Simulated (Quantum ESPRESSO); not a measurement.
**NaCl (Fm-3m): zone-centre phonons**

Aim: the zone-centre modes of NaCl (Fm-3m).

Method: DFT LDA, scalar-relativistic, plane waves, PseudoDojo norm-conserving pseudopotentials, in Quantum ESPRESSO 7.5.

The database entry behind the starting cell differs from later determinations by our own check (an axis about 0.4 % short against later determinations), so it need not match the best structure at ambient conditions.

## (1) Set-up

Symmetry: Fm-3m, No. 225, cubic system. Conventional cell: a = 5.620 Å, b = 5.620 Å, c = 5.620 Å, α = 90.00°, β = 90.00°, γ = 90.00°. Nearest to Na lie 6 Cl at 2.81 Å. Nearest to Cl lie 6 Na at 2.81 Å. Farther neighbours and most contacts between anions are not listed.

## (2) A probe with smearing

Before anything dear is run, a loose run with smearing shows whether this is a metal and how far the cell is from rest.

File probe.in:

```
&control
   calculation = 'scf'
   prefix = 'x'
   outdir = './tmp'
   pseudo_dir = './pseudo'
   tprnfor = .true.
   tstress = .true.
   verbosity = 'high'
/
&system
   ibrav = 0
   nat = 2
   ntyp = 2
   ecutwfc = 88.0
   occupations = 'smearing'
   smearing = 'gaussian'
   degauss = 0.01
/
&electrons
   conv_thr = 1.0d-07
   mixing_beta = 0.7
   electron_maxstep = 100
/
ATOMIC_SPECIES
 Na     22.9898  Na.upf
 Cl     35.4500  Cl.upf
CELL_PARAMETERS angstrom
     0.000000000    2.810000000    2.810000000
     2.810000000    0.000000000    2.810000000
     2.810000000    2.810000000    0.000000000
ATOMIC_POSITIONS crystal
 Na     0.000000000   0.000000000   0.000000000
 Cl     0.500000000   0.500000000   0.500000000
K_POINTS automatic
 6 6 6 0 0 0
```

The run is started by

```sh
OMP_NUM_THREADS=1 mpirun -n 4 pw.x -nk 4 -in probe.in > probe.out
```

The log of the run:

```text
[banners, grids, parts of the stress and lines that vanish by symmetry left out]
Program PWSCF v.7.5
     Message from routine setup:
     using ibrav=0 with symmetry is DISCOURAGED, use correct ibrav instead
[...]
kinetic-energy cutoff     =      88.0000  Ry
     charge density cutoff     =     352.0000  Ry
     scf convergence threshold =      1.0E-07
[...]
Exchange-correlation= SLA  PW   NOGX NOGC
                           (   1   4   0   0   0   0   0)
[...]
48 Sym. Ops., with inversion, found
[...]
(     0          1          0      )
                  (     0          0          1      )
[...]
( -0.0000000  1.0000000  0.0000000 )
                  ( -0.0000000  0.0000000  1.0000000 )
[...]
(     1          0         -1      )
                  (     0          0         -1      )
[...]
(  0.0000000 -1.0000000 -0.0000000 )
[...]
(    -1          1          0      )
                  (     0          1         -1      )
[...]
( -1.0000000  0.0000000 -0.0000000 )
                  ( -0.0000000  1.0000000 -0.0000000 )
[...]
number of k points=    16  Gaussian smearing, width (Ry)=  0.0100
[...]
End of self-consistent calculation
[...]
the Fermi energy is     4.4187 ev
!    total energy              =    -124.29551347 Ry
[...]
convergence has been achieved in   6 iterations
[...]
atom    1 type  1   force =     0.00000000    0.00000000    0.00000000
     atom    2 type  2   force =     0.00000000    0.00000000    0.00000000
[...]
Total force =     0.000000     Total SCF correction =     0.000000
[...]
total   stress  (Ry/bohr**3)                   (kbar)     P=      -21.77
[...]
XML data file, charge density, pseudopotentials, collected wavefunctions

   JOB DONE.
```

Run time: 6.6 s. Hardware: 4 MPI ranks of AMD EPYC (Zen 3), shared host.

Read from the output:

- volume per atom: 22.19 Å³
- pressure: -2.177 GPa
- gap on the k-mesh: 4.733 eV

A gap of 4.7 eV opens on this mesh, so the crystal is taken as an insulator; the start stands at -2.2 GPa.

## (3) Relaxation

The relaxation runs at a cutoff a fifth above that of the response, since stress converges more slowly with the basis than frequencies do. Forces and stress are brought to rest with tight thresholds.

File relax.in:

```
&control
   calculation = 'vc-relax'
   prefix = 'x'
   outdir = './tmp'
   pseudo_dir = './pseudo'
   tprnfor = .true.
   tstress = .true.
   forc_conv_thr = 2.0d-05
   etot_conv_thr = 1.0d-07
   nstep = 40
/
&system
   ibrav = 0
   nat = 2
   ntyp = 2
   ecutwfc = 106
   occupations = 'fixed'
   nbnd = 10
/
&electrons
   conv_thr = 1.0d-11
   mixing_beta = 0.7
   electron_maxstep = 100
/
&ions
/
&cell
   press_conv_thr = 0.2
/
ATOMIC_SPECIES
 Na     22.9898  Na.upf
 Cl     35.4500  Cl.upf
CELL_PARAMETERS angstrom
     0.000000000    2.810000000    2.810000000
     2.810000000    0.000000000    2.810000000
     2.810000000    2.810000000    0.000000000
ATOMIC_POSITIONS crystal
 Na     0.000000000   0.000000000   0.000000000
 Cl     0.500000000   0.500000000   0.500000000
K_POINTS automatic
 6 6 6 0 0 0
```

The run is started by

```sh
OMP_NUM_THREADS=1 mpirun -n 4 pw.x -nk 4 -in relax.in > relax.out
```

The log of the run:

```text
[banners, grids, parts of the stress and lines that vanish by symmetry left out]
[banner, memory and clock lines left out]
Program PWSCF v.7.5

[...]
kinetic-energy cutoff     =     106.0000  Ry
     charge density cutoff     =     424.0000  Ry
     scf convergence threshold =      1.0E-11
[...]
energy convergence thresh.=      1.0E-07
     force convergence thresh. =      2.0E-05
     press convergence thresh. =      2.0E-01
     Exchange-correlation= SLA  PW   NOGX NOGC
                           (   1   4   0   0   0   0   0)
[...]
48 Sym. Ops., with inversion, found
[...]
number of k points=    16
[...]
End of self-consistent calculation
[...]
highest occupied, lowest unoccupied level (ev):     0.9000    5.6336
!    total energy              =    -124.29553865 Ry
[...]
convergence has been achieved in   9 iterations
[...]
atom    1 type  1   force =     0.00000000    0.00000000   -0.00000000
     atom    2 type  2   force =     0.00000000    0.00000000    0.00000000
     Total force =     0.000000     Total SCF correction =     0.000000
[...]
total   stress  (Ry/bohr**3)                   (kbar)     P=      -21.92
[...]
number of bfgs steps    =   0
[...]
CELL_PARAMETERS (angstrom)
[...]
ATOMIC_POSITIONS (crystal)
Na              -0.0000000000       -0.0000000000        0.0000000000
Cl               0.5000000000        0.5000000000        0.5000000000
[...]
New effective cutoffs (rho, wfc):  427.05  106.77
[...]
End of self-consistent calculation
[...]
highest occupied, lowest unoccupied level (ev):     0.9867    5.7632
!    total energy              =    -124.29600824 Ry
[...]
convergence has been achieved in   6 iterations
[...]
atom    1 type  1   force =     0.00000000   -0.00000000   -0.00000000
     atom    2 type  2   force =     0.00000000    0.00000000    0.00000000
     Total force =     0.000000     Total SCF correction =     0.000000
[...]
total   stress  (Ry/bohr**3)                   (kbar)     P=      -19.48
[...]
number of bfgs steps    =   1
[...]
WARNING: bfgs curvature condition failed, Theta= 0.907
[...]
CELL_PARAMETERS (angstrom)
[...]
ATOMIC_POSITIONS (crystal)
Na              -0.0000000000        0.0000000000        0.0000000000
Cl               0.5000000000        0.5000000000        0.5000000000
[...]
New effective cutoffs (rho, wfc):  431.88  107.98
[...]
End of self-consistent calculation
[...]
highest occupied, lowest unoccupied level (ev):     1.1199    5.9624
!    total energy              =    -124.29659907 Ry
[...]
convergence has been achieved in   7 iterations
[...]
atom    1 type  1   force =     0.00000000    0.00000000    0.00000000
     atom    2 type  2   force =     0.00000000    0.00000000    0.00000000
     Total force =     0.000000     Total SCF correction =     0.000000
[...]
total   stress  (Ry/bohr**3)                   (kbar)     P=      -15.53
[...]
number of bfgs steps    =   2
[...]
CELL_PARAMETERS (angstrom)
[...]
ATOMIC_POSITIONS (crystal)
[...]
New effective cutoffs (rho, wfc):  439.28  109.83
[...]
End of self-consistent calculation
[...]
highest occupied, lowest unoccupied level (ev):     1.3269    6.2725
!    total energy              =    -124.29721125 Ry
[...]
convergence has been achieved in   7 iterations
[...]
atom    1 type  1   force =    -0.00000000   -0.00000000    0.00000000
     atom    2 type  2   force =    -0.00000000    0.00000000   -0.00000000
     Total force =     0.000000     Total SCF correction =     0.000000
[...]
total   stress  (Ry/bohr**3)                   (kbar)     P=       -8.88
[...]
number of bfgs steps    =   3
[...]
CELL_PARAMETERS (angstrom)
[...]
ATOMIC_POSITIONS (crystal)
[...]
New effective cutoffs (rho, wfc):  449.06  112.28
[...]
End of self-consistent calculation
[...]
highest occupied, lowest unoccupied level (ev):     1.6057    6.6912
!    total energy              =    -124.29746599 Ry
[...]
convergence has been achieved in   7 iterations
[...]
atom    1 type  1   force =     0.00000000    0.00000000    0.00000000
     atom    2 type  2   force =     0.00000000   -0.00000000   -0.00000000
     Total force =     0.000000     Total SCF correction =     0.000000
[...]
total   stress  (Ry/bohr**3)                   (kbar)     P=        1.07
[...]
number of bfgs steps    =   4
[...]
CELL_PARAMETERS (angstrom)
[...]
ATOMIC_POSITIONS (crystal)
[...]
New effective cutoffs (rho, wfc):  448.01  112.01
[...]
End of self-consistent calculation
[...]
highest occupied, lowest unoccupied level (ev):     1.5755    6.6458
!    total energy              =    -124.29746931 Ry
[...]
convergence has been achieved in   7 iterations
[...]
atom    1 type  1   force =     0.00000000    0.00000000    0.00000000
     atom    2 type  2   force =    -0.00000000   -0.00000000    0.00000000
     Total force =     0.000000     Total SCF correction =     0.000000
[...]
total   stress  (Ry/bohr**3)                   (kbar)     P=       -0.06
[...]
number of bfgs steps    =   5
[...]
CELL_PARAMETERS (angstrom)
[...]
ATOMIC_POSITIONS (crystal)
[...]
New effective cutoffs (rho, wfc):  448.07  112.03
[...]
End of self-consistent calculation
[...]
highest occupied, lowest unoccupied level (ev):     1.5771    6.6482
!    total energy              =    -124.29746932 Ry
[...]
convergence has been achieved in   4 iterations
[...]
atom    1 type  1   force =     0.00000000    0.00000000    0.00000000
     atom    2 type  2   force =     0.00000000    0.00000000    0.00000000
     Total force =     0.000000     Total SCF correction =     0.000000
[...]
total   stress  (Ry/bohr**3)                   (kbar)     P=       -0.00
[...]
bfgs converged in   7 scf cycles and   6 bfgs steps
[...]
End of BFGS Geometry Optimization
     Final enthalpy           =    -124.2974693173 Ry
     File ./tmp/x.bfgs deleted, as requested
[...]
CELL_PARAMETERS (angstrom)
[...]
ATOMIC_POSITIONS (crystal)
Na               0.0000000000        0.0000000000       -0.0000000000
Cl               0.5000000000        0.5000000000        0.5000000000
[...]
Final scf calculation at the relaxed structure.
[...]
kinetic-energy cutoff     =     106.0000  Ry
     charge density cutoff     =     424.0000  Ry
     scf convergence threshold =      1.0E-13
[...]
press convergence thresh. =      2.0E-01
     Exchange-correlation= SLA  PW   NOGX NOGC
                           (   1   4   0   0   0   0   0)
[...]
48 Sym. Ops., with inversion, found
[...]
number of k points=    16
[...]
End of self-consistent calculation
[...]
highest occupied, lowest unoccupied level (ev):     1.5771    6.6482
!    total energy              =    -124.29746756 Ry
[...]
convergence has been achieved in  11 iterations
[...]
atom    1 type  1   force =     0.00000000    0.00000000    0.00000000
     atom    2 type  2   force =     0.00000000    0.00000000    0.00000000
     Total force =     0.000000     Total SCF correction =     0.000000
[...]
total   stress  (Ry/bohr**3)                   (kbar)     P=        0.01
[...]
XML data file, charge density, pseudopotentials, collected wavefunctions
```

Run time: 50 s. Hardware: 4 MPI ranks; 3.3 min of CPU time.

Relaxation path:

| step | energy less that of the first step (eV) | largest force (eV/Å) | pressure (GPa) | volume (Å³) |
| --- | --- | --- | --- | --- |
| 1 | 0.0000 | 0.0000 | -2.19 | 44.38 |
| 2 | -0.0064 | 0.0000 | -1.95 | 43.88 |
| 3 | -0.0144 | 0.0000 | -1.55 | 43.15 |
| 4 | -0.0228 | 0.0000 | -0.89 | 42.06 |
| 5 | -0.0262 | 0.0000 | 0.11 | 40.69 |
| 6 | -0.0263 | 0.0000 | -0.01 | 40.84 |
| 7 | -0.0263 | 0.0000 | 0.00 | 40.83 |
| 8 | -0.0262 | 0.0000 | 0.00 | 40.83 |

| conventional cell, symmetrised | before | after | change |
| --- | --- | --- | --- |
| a (Å) | 5.620 | 5.466 | -2.7 % |
| b (Å) | 5.620 | 5.466 | -2.7 % |
| c (Å) | 5.620 | 5.466 | -2.7 % |
| volume (Å³/atom) | 22.19 | 20.42 | -8.0 % |

Final coordinates:

```xyz
2
Lattice="0.0000 2.7331 2.7331 2.7331 0.0000 2.7331 2.7331 2.7331 0.0000" Properties=species:S:1:pos:R:3 pbc="T T T"
Na    0.0000    0.0000    0.0000
Cl    2.7331    2.7331    2.7331
```

The last row of the table of steps is pw.x's closing run on a basis chosen anew for the final cell, so its energy can jump.

Read from the output:

| Quantity | Value |
| --- | --- |
| volume per atom | 20.42 Å³ |
| pressure | 0.001 GPa |
| gap on the k-mesh | 5.071 eV |

The volume changes by -8.0 % from the cell with which this run began.

## (4) Self-consistent run for the response

The response is built on this ground state, so it is converged far tighter than an energy would need. With a gap, occupations are fixed, which also allows the response to an electric field.

File scf.in:

```
&control
   calculation = 'scf'
   prefix = 'x'
   outdir = './tmp'
   pseudo_dir = './pseudo'
   tprnfor = .true.
   tstress = .true.
/
&system
   ibrav = 0
   nat = 2
   ntyp = 2
   ecutwfc = 88.0
   occupations = 'fixed'
   nbnd = 10
/
&electrons
   conv_thr = 1.0d-12
   mixing_beta = 0.7
   electron_maxstep = 100
/
ATOMIC_SPECIES
 Na     22.9898  Na.upf
 Cl     35.4500  Cl.upf
CELL_PARAMETERS angstrom
     0.000000000    2.733067526    2.733067526
     2.733067526    0.000000000    2.733067526
     2.733067526    2.733067526    0.000000000
ATOMIC_POSITIONS crystal
 Na     0.000000000   0.000000000   0.000000000
 Cl     0.500000000   0.500000000   0.500000000
K_POINTS automatic
 6 6 6 0 0 0
```

The run is started by

```sh
OMP_NUM_THREADS=1 mpirun -n 4 pw.x -nk 4 -in scf.in > scf.out
```

The log of the run:

```text
[banners, grids, parts of the stress and lines that vanish by symmetry left out]
[banner, memory and clock lines left out]
Program PWSCF v.7.5

[...]
kinetic-energy cutoff     =      88.0000  Ry
     charge density cutoff     =     352.0000  Ry
     scf convergence threshold =      1.0E-12
[...]
Exchange-correlation= SLA  PW   NOGX NOGC
                           (   1   4   0   0   0   0   0)
[...]
48 Sym. Ops., with inversion, found
[...]
number of k points=    16
[...]
End of self-consistent calculation
[...]
highest occupied, lowest unoccupied level (ev):     1.5771    6.6483
!    total energy              =    -124.29744201 Ry
[...]
convergence has been achieved in  10 iterations
[...]
atom    1 type  1   force =    -0.00000000   -0.00000000    0.00000000
     atom    2 type  2   force =     0.00000000   -0.00000000    0.00000000
     Total force =     0.000000     Total SCF correction =     0.000000
[...]
total   stress  (Ry/bohr**3)                   (kbar)     P=       -0.01
[...]
XML data file, charge density, pseudopotentials, collected wavefunctions
```

The job ended after 9.8 s (4 MPI ranks).

Read from the output:

```
pressure : -0.001 GPa
```

The cell stands at -0.001 GPa, close enough for phonons.

(Part 1 of 2 ends here.)

[Host names and launcher messages were left out of these logs when they were recorded.]

[Logs are printed without paths, hosts, clocks, repeated set-up lines and the standing remarks that a program may print on its own settings, such as how far it seeks lower states.]

[Hosts, paths, dates, database ids (printed as entryN), source tags and the programs' standing remarks are cut or masked in the printed files.]
